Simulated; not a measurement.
# hypothetical EuMnB2: which magnetic order is lowest

Wanted: the moments of hypothetical EuMnB2 and the energy of each order that was tried.

Calculated with an electronic-structure code; PBE with U = 6 eV on Eu f; plane-wave spin-polarised DFT, collinear, default PAW files, relaxation of atoms and cell.

Most raw output is cut from this account.

In doubt: couplings from runs with rigid moments are approximate, which bears on exchange couplings and what follows from them.

### 1. The starting structure

The structure is orthorhombic, space group Amm2 (No. 38). Conventional cell: a = 3.739 Å, b = 4.602 Å, c = 6.162 Å, α = 90.00°, β = 90.00°, γ = 90.00°. Eu has 8 B at 2.73 to 2.75 Å and 6 Mn at 3.02 to 3.05 Å nearest. Nearest to Mn lie 4 B at 1.99 to 2.03 Å and 6 Eu at 3.02 to 3.05 Å. B has 1 B at 1.41 Å and 2 Mn at 1.99 to 2.03 Å and 4 Eu at 2.73 to 2.75 Å nearest. invented: GdCoC2 (Amm2) with B for C, Mn for Co, Eu for Gd. Farther neighbours are not listed.

### 2. A first, coarse relaxation

Cell and atoms are relaxed together, until forces and stress fall under their thresholds.

The input, input.yaml:

```yaml
crystal:
  lattice:
    - [3.738858, 0.0, 0.0]
    - [0.0, 2.300887, 3.080946]
    - [0.0, -2.300887, 3.080946]
  atoms:
    - { symbol: Eu, position: [0.0, 0.00388472, 0.00388472], spin: 7.0 }
    - { symbol: Mn, position: [0.5, 0.38828412, 0.38828412], spin: 3.5 }
    - { symbol: B, position: [0.5, 0.84968538, 0.54313322] }
    - { symbol: B, position: [0.5, 0.54313322, 0.84968538] }
magnetization:
  spin_polarized: true
kpoints:
  mp_grid: { grid: [8, 8, 8] }
hamiltonian:
  xc: pbe
  hubbard:
    sites: [{ species: Eu, l: f, u_eff: 6.0 }]
    projectors: ortho-atomic
scf:
  occupations: { method: fermi_dirac, width: 0.05 }
  lower_state_search: "off"
relax:
  adjacent_minimum: "off"
  f_tol: 0.05
  max_steps: 40
  cell: { stress_tol: 0.5 }
```

The run is started by

```sh
> dft run input.yaml --threads 2 --pin off --max-ram 5120MiB --backend cpu --events-out ev --progress --plain --runs-dir out
```

Wall time 5.3 min (2 threads of Arm Neoverse V1, shared host); peak memory 0.76 GiB; 9.8 min of CPU time.

The steps of the relaxation:

```
step  energy less that of the first step (eV)  largest force component (eV/Å)  pressure (GPa)  volume (Å³)
   1                                   0.0000                          5.9927           26.16        53.01
   2                                  -0.8285                          2.5727           11.01        58.28
   3                                  -1.0928                          0.8459            2.26        63.16
   4                                  -1.1255                          0.1587            0.53        64.11
   5                                  -1.1278                          0.0906           -0.23        64.17
   6                                  -1.1301                          0.0267           -0.10        64.20
  7*                                  -1.1515                          0.0254            0.24        64.20
   8                                  -1.1528                          0.0189            0.08        64.53
  9*                                  -1.1531                          0.0189            0.07        64.53
```

Relaxation steps marked * repeat the geometry before them on a plane-wave basis chosen anew for their cell, so energy and pressure can jump there.

The run keeps the 4 symmetry operations that it works with, so distortions that break them were not tested.

```
     cell as run  before  after   change
           a (Å)   3.739  4.229  +13.1 %
           b (Å)   3.845  3.971   +3.3 %
           c (Å)   3.845  3.971   +3.3 %
           α (°)   73.51  75.37   +2.5 %
volume (Å³/atom)   13.25  16.13  +21.7 %
```

The atoms that moved most (Å, as changes of fractional coordinates times the final cell):

```
atom     dx      dy      dz  length
  B4  0.000  -0.092   0.020   0.094
  B3  0.000   0.092   0.020   0.094
 Eu1  0.000   0.000  -0.083   0.083
 Mn2  0.000   0.000   0.042   0.042
```

Final coordinates:

```xyz
4
Lattice="4.2289 0.0000 0.0000 0.0000 2.4276 3.1427 0.0000 -2.4276 3.1427" Properties=species:S:1:pos:R:3 pbc="T T T"
Eu    0.0000    0.0000   -0.0587
Mn    2.1144    0.0000    2.4830
B     2.1144    0.8358    4.3976
B     2.1144   -0.8358    4.3976
```

The relaxation ends with a largest force component of 0.019 eV/Å and a pressure of 0.07 GPa.

### 3. Relaxing the structure

This relaxation starts from the cell in which the run before ended, with a plane-wave basis chosen for that cell.

input.yaml, the sections that differ from step 2:

```yaml
crystal:
  lattice:
    - [4.22888373, 0.0, 0.0]
    - [0.0, 2.42762231, 3.14271884]
    - [0.0, -2.42762231, 3.14271884]
  atoms:
    - { symbol: Eu, position: [0.0, 0.990656, 0.990656], spin: 7.0 }
    - { symbol: Mn, position: [0.5, 0.39504244, 0.39504244], spin: 3.5 }
    - { symbol: B, position: [0.5, 0.87178859, 0.52750041] }
    - { symbol: B, position: [0.5, 0.52750041, 0.87178859] }
kpoints:
  mp_grid: { grid: [10, 12, 12] }
relax:
  adjacent_minimum: "off"
  f_tol: 0.01
  max_steps: 60
  cell: {}
# magnetization, hamiltonian, scf: as in step 2
```

Wall time 6.3 min (2 threads); peak memory 1.3 GiB; 12 min of CPU time.

Relaxation path:

```
step  energy less that of the first step (eV)  largest force component (eV/Å)  pressure (GPa)  volume (Å³)
   1                                   0.0000                          0.0187            0.09        64.53
   2                                   0.0001                          0.0141           -0.08        64.76
   3                                   0.0000                          0.0062           -0.02        64.68
  4*                                  -0.0001                          0.0063           -0.02        64.68
```

Relaxation steps marked * repeat the geometry before them on a plane-wave basis chosen anew for their cell, so energy and pressure can jump there.

Forces are held to the 4 operations that the run works with; a distortion that breaks them can't arise in this run.

```
conventional cell, symmetrised  before  after  change
                         a (Å)   4.229  4.239  +0.3 %
                         b (Å)   4.855  4.855  +0.0 %
                         c (Å)   6.285  6.285  -0.0 %
              volume (Å³/atom)   16.13  16.17  +0.2 %
```

Final coordinates:

```cif
data_structure
_symmetry_space_group_name_H-M 'P 1'
_symmetry_Int_Tables_number 1
_cell_length_a 4.2395
_cell_length_b 3.9709
_cell_length_c 3.9709
_cell_angle_alpha 75.377
_cell_angle_beta 90.000
_cell_angle_gamma 90.000
_cell_volume 64.68
loop_
_atom_site_label
_atom_site_type_symbol
_atom_site_fract_x
_atom_site_fract_y
_atom_site_fract_z
_atom_site_occupancy
Eu1 Eu 0.00000 0.99026 0.99026 1
Mn2 Mn 0.50000 0.39516 0.39516 1
B3 B 0.50000 0.87186 0.52772 1
B4 B 0.50000 0.52772 0.87186 1
```

### 4. Run 1 (ferro ++)

The first start has every moment pointing the same way.

input.yaml, the sections that differ from step 3:

```yaml
crystal:
  lattice:
    - [4.23945996, 0.0, 0.0]
    - [0.0, 2.42768997, 3.14238039]
    - [0.0, -2.42768997, 3.14238039]
  atoms:
    - { symbol: Eu, position: [0.0, 0.99025509, 0.99025509], spin: 7.0 }
    - { symbol: Mn, position: [0.5, 0.39515511, 0.39515511], spin: 3.5 }
    - { symbol: B, position: [0.5, 0.87186025, 0.52771699] }
    - { symbol: B, position: [0.5, 0.52771699, 0.87186025] }
checkpoint:
  write: ground.run
  compress: false
  write_wavefunctions: false
  write_every: 100000
output:
  write_density: true
  write_potential: true
  elf: true
  volumetric_format: npy
# magnetization, kpoints, hamiltonian, scf: as in step 3
# relax: removed
```

It took 3.1 min on 2 threads; peak memory 1.2 GiB.

Site moment by atom:

```
atom  site moment (μB)
 Eu1              6.78
 Mn2              1.88
  B3             -0.07
  B4             -0.07
```

The run ends ferromagnetic, with moments up to 6.78 μB.

Spin density in the bc plane of the conventional cell at fractional x = 0.500, with atoms of Mn and B within 0.2 Å of it.

Ten even steps from '_' (-0.1 e/Å³) to '@' (3.5 e/Å³), each cell a mean:
```
____________::==..__________
__________..##@@--__________
__________..==++::__________
______________..____________
____________________________
____________________________
____________________________
____________________________
____________________________
==..______________________::
@@--____________________..##
++::____________________..==
..__________________________
____________________________
____________________________
____________________________
____________________________
____________________________
```
Columns run along b (4.9 Å), rows up along c (6.3 Å), edges of the conventional cell, whose origin can differ from the input's. Atoms in or near the plane, at fractional coordinates: Mn at (0.00, 0.40), Mn at (0.50, 0.90), B at (0.67, 0.20), B at (0.17, 0.70), B at (0.33, 0.20), B at (0.83, 0.70).

Valence density in the bc plane of the conventional cell at fractional x = 0.500, with atoms of Mn and B within 0.2 Å of it. It is the smooth field of the valence electrons, not physical close to the nuclei.

Ten steps, logarithmic in the rise over the least value, from '0' (0 e/Å³) to '9' (24 e/Å³), each cell a mean:
```
00001478631000
00012699841100
11122589732111
22222355422222
32222222223223
33222111122223
22222100012222
22211000011222
43210000001124
86310000000147
98411000001269
97321111112258
54222222222235
22232233222222
11222233322211
00122222222210
00112222221100
00011244321000
```
Columns run along b (4.9 Å), rows up along c (6.3 Å), edges of the conventional cell, whose origin can differ from the input's. Atoms in or near the plane, at fractional coordinates: Mn at (0.00, 0.40), Mn at (0.50, 0.90), B at (0.67, 0.20), B at (0.17, 0.70), B at (0.33, 0.20), B at (0.83, 0.70).

ELF in the bc plane of the conventional cell at fractional x = 0.500, with atoms of Mn and B within 0.2 Å of it. It is the smooth field of the valence electrons, not physical close to the nuclei.

Ten even steps from '_' (0.07) to '@' (0.86), each cell a mean:
```
__..::::..--####++....--::__
--==++--..==@@@@##::::++==--
**######--==%%%%**--++####**
%%##**##**----==--==%%****%%
@@==__==%%++::..--##**....##
@@==__::####==::**%%++__..%%
%%##==++%%##==--**%%**==++%%
==++######++::..--**####**++
--::--====::____..--++==::--
##++....--::____..::::..--##
@@##::::++==----==++--..==@@
%%**--++####****######--==%%
==--==%%****%%%%##**##**----
..--##**....##@@==__==%%++::
::**%%++__..%%@@==__::####==
--**%%**==++%%%%##==++%%##==
..--**####**++==++######++::
__..--++==::----::--====::__
```
Columns run along b (4.9 Å), rows up along c (6.3 Å), edges of the conventional cell, whose origin can differ from the input's. Atoms in or near the plane, at fractional coordinates: Mn at (0.00, 0.40), Mn at (0.50, 0.90), B at (0.67, 0.20), B at (0.17, 0.70), B at (0.33, 0.20), B at (0.83, 0.70).

### 5. Order 2, typed as ferri +−

Opposed moments come next; the k mesh has the same density, so that energies compare.

input.yaml, the sections that differ from step 4:

```yaml
crystal:
  lattice:
    - [4.23945996, 0.0, 0.0]
    - [0.0, 2.42768997, 3.14238039]
    - [0.0, -2.42768997, 3.14238039]
  atoms:
    - { symbol: Eu, position: [0.0, 0.99025509, 0.99025509], spin: 7.0 }
    - { symbol: Mn, position: [0.5, 0.39515511, 0.39515511], spin: -3.5 }
    - { symbol: B, position: [0.5, 0.87186025, 0.52771699] }
    - { symbol: B, position: [0.5, 0.52771699, 0.87186025] }
# magnetization, kpoints, hamiltonian, scf, checkpoint: as in step 4
# output: removed
```

Elapsed: 2 min, on 2 threads; peak memory 1.2 GiB; 3.7 min of CPU time.

Site moment by atom:

```
atom  site moment (μB)
 Eu1              6.79
 Mn2             -1.95
  B3              0.05
  B4              0.05
```

The run ends ferrimagnetic, with moments up to 6.79 μB, 26.7 meV an atom below the first run in free energy.

### 6. Order 3, typed as antiferro q=(0,0,1/2) +−−+

Wavevectors q are in fractions of the reciprocal vectors of the first cell as typed.

The cell is doubled to 8 atoms to hold this order.

input.yaml, the sections that differ from step 5:

```yaml
crystal:
  lattice:
    - [4.23945996, 0.0, 0.0]
    - [0.0, 2.42768997, 3.14238039]
    - [0.0, -4.85537994, 6.28476078]
  atoms:
    - { symbol: Eu, position: [0.0, 0.99025509, 0.495127545], spin: 7.0 }
    - { symbol: Eu, position: [0.0, 0.99025509, 0.995127545], spin: -7.0 }
    - { symbol: Mn, position: [0.5, 0.39515511, 0.197577555], spin: -3.5 }
    - { symbol: Mn, position: [0.5, 0.39515511, 0.697577555], spin: 3.5 }
    - { symbol: B, position: [0.5, 0.87186025, 0.263858495] }
    - { symbol: B, position: [0.5, 0.87186025, 0.763858495] }
    - { symbol: B, position: [0.5, 0.52771699, 0.435930125] }
    - { symbol: B, position: [0.5, 0.52771699, 0.935930125] }
kpoints:
  mp_grid: { grid: [10, 12, 6] }
# magnetization, hamiltonian, scf, checkpoint: as in step 5
```

Run time: 3.5 min. Hardware: 2 threads; peak memory 2.5 GiB; 6.9 min of CPU time.

Site moment by atom:

```
atom  site moment (μB)
 Eu1              6.78
 Eu2             -6.78
 Mn3             -2.03
 Mn4              2.03
  B5              0.08
  B6             -0.08
  B7             -0.06
  B8              0.06
```

The run ends antiferromagnetic, with moments up to 6.78 μB, 14.1 meV an atom below the first run in free energy.

### 7. Order 4, typed as antiferro q=(0,1/2,1/2) +−−+

A self-consistent run from these starting moments shows which magnetic state they lead to.

This order needs a doubled cell of 8 atoms.

This run holds the same structure in another cell (b 3.971 → 7.942 Å, c 7.942 → 6.285 Å, α 75.4 → 37.7°).

input.yaml, the sections that differ from step 6:

```yaml
crystal:
  lattice:
    - [4.23945996, 0.0, 0.0]
    - [0.0, 4.85537994, 6.28476078]
    - [0.0, 0.0, 6.28476078]
  atoms:
    - { symbol: Eu, position: [0.0, 0.0, 0.99025509], spin: 7.0 }
    - { symbol: Eu, position: [0.0, 0.5, 0.99025509], spin: -7.0 }
    - { symbol: Mn, position: [0.5, 0.0, 0.39515511], spin: -3.5 }
    - { symbol: Mn, position: [0.5, 0.5, 0.39515511], spin: 3.5 }
    - { symbol: B, position: [0.5, 0.17207163, 0.52771699] }
    - { symbol: B, position: [0.5, 0.67207163, 0.52771699] }
    - { symbol: B, position: [0.5, 0.82792837, 0.87186025] }
    - { symbol: B, position: [0.5, 0.32792837, 0.87186025] }
kpoints:
  mp_grid: { grid: [10, 6, 12] }
# magnetization, hamiltonian, scf, checkpoint: as in step 6
```

The job ended after 2.2 min (2 threads; peak memory 1.8 GiB; 4.3 min of CPU time).

The run ends antiferromagnetic, with moments up to 6.78 μB, 2.71 meV an atom below the first run in free energy.

### 8. Energies of the orders

Lowest of the starts tried; no proof of the ground state. Ranking, by row:

```
                 typed order        final state  order kept  energy over the lowest (meV an atom)  energy (meV a magnetic atom)  largest moment (μB)  net moment (μB a cell)  atoms
                    ferri +-      ferrimagnetic         yes                                     0                             0                6.794                   4.953      4
  antiferro q=(0,0,1/2) +--+  antiferromagnetic         yes                                 12.56                         25.13                6.782                       0      8
antiferro q=(0,1/2,1/2) +--+  antiferromagnetic         yes                                 23.98                         47.97                6.777                       0      8
                    ferro ++      ferromagnetic         yes                                  26.7                          53.4                6.782                   9.048      4
```

### 9. Do the couplings give these energies?

Couplings from a run on the lowest state (rigid moments), for some of the shells:

```
 pair  distance (Å)  mean J (meV)  range within the shell (meV)
Eu–Mn          3.28         -4.64                             0
Eu–Mn          3.31         -5.05                             0
Eu–Eu          3.97          1.10                             0
Mn–Mn          3.97          7.64                             0
Eu–Eu          4.24         0.407                             0
Mn–Mn          4.24          5.67                             0
Eu–Mn          4.30        -0.406                             0
Eu–Eu          4.86        -0.449                             0
Mn–Mn          4.86         -11.3                             0
Mn–Mn          5.81         -1.47                             0
Mn–Mn          6.28          1.71                             0
Mn–Mn          6.45          2.12                             0
```

With E = −Σ J e·e over ordered pairs, summed pair by pair out to 11.57 Å, the orders cost (meV a magnetic atom):

```
                 typed order  self-consistent  from the couplings
                    ferri +-              0.0                 0.0
  antiferro q=(0,0,1/2) +--+             25.1                38.2
antiferro q=(0,1/2,1/2) +--+             48.0                60.4
                    ferro ++             53.4                60.4
```

### 10. Summary of results

```json
{"lowest state found": "ferrimagnetic (typed ferri +−)", "largest site moment in that state": "6.79 μB", "net moment a cell in that state": "4.95 μB", "next state": "antiferromagnetic, 25.1 meV a magnetic atom higher"}
```

In words: Of the runs that finished, the ferrimagnetic state from the start «ferri +−» lies lowest, with moments up to 6.79 μB, 25 meV a magnetic atom below the next, an antiferromagnetic state. A coupling run on the lowest state with moments reads a negative rotation (-1.6 meV a cell at q = (0.00, 0.07, -0.07) of its cell, a point of a coarse mesh), so another order, collinear or not, may lie lower; for orders in the ranking the self-consistent energies outweigh this reading. The couplings rank the orders as the self-consistent runs do; the largest miss is 13.1 meV, on an order at 25.1 meV. Over both relaxations the volume changed by +22.0 %. The shortest Mn–Mn distance went from 3.74 to 3.97 Å.

**Limits.** Only free energies at a smearing of 0.05 eV are compared; with states at the Fermi level the differences shift at zero width. Only the starts of this study were tried, which is no proof of the ground state: further patterns and wavevectors are not in the ranking. The program's own search for lower states was off in the run that this rests on. The 4f shell is half filled, so it carries no orbital moment to first order.

[Logs and program files are shortened in this print: banners, set-up blocks, solver, clock and traceback lines can be left out without a mark of their own.]

[Logs are printed without paths, hosts, clocks, repeated set-up lines and the standing remarks that a program may print on its own settings, such as how far it seeks lower states.]

[Hosts, paths, dates, database ids (printed as entryN), source tags and the programs' standing remarks are cut or masked in the printed files.]

[Where a cell is said to come from a database of computed structures, the database is the Materials Project.]
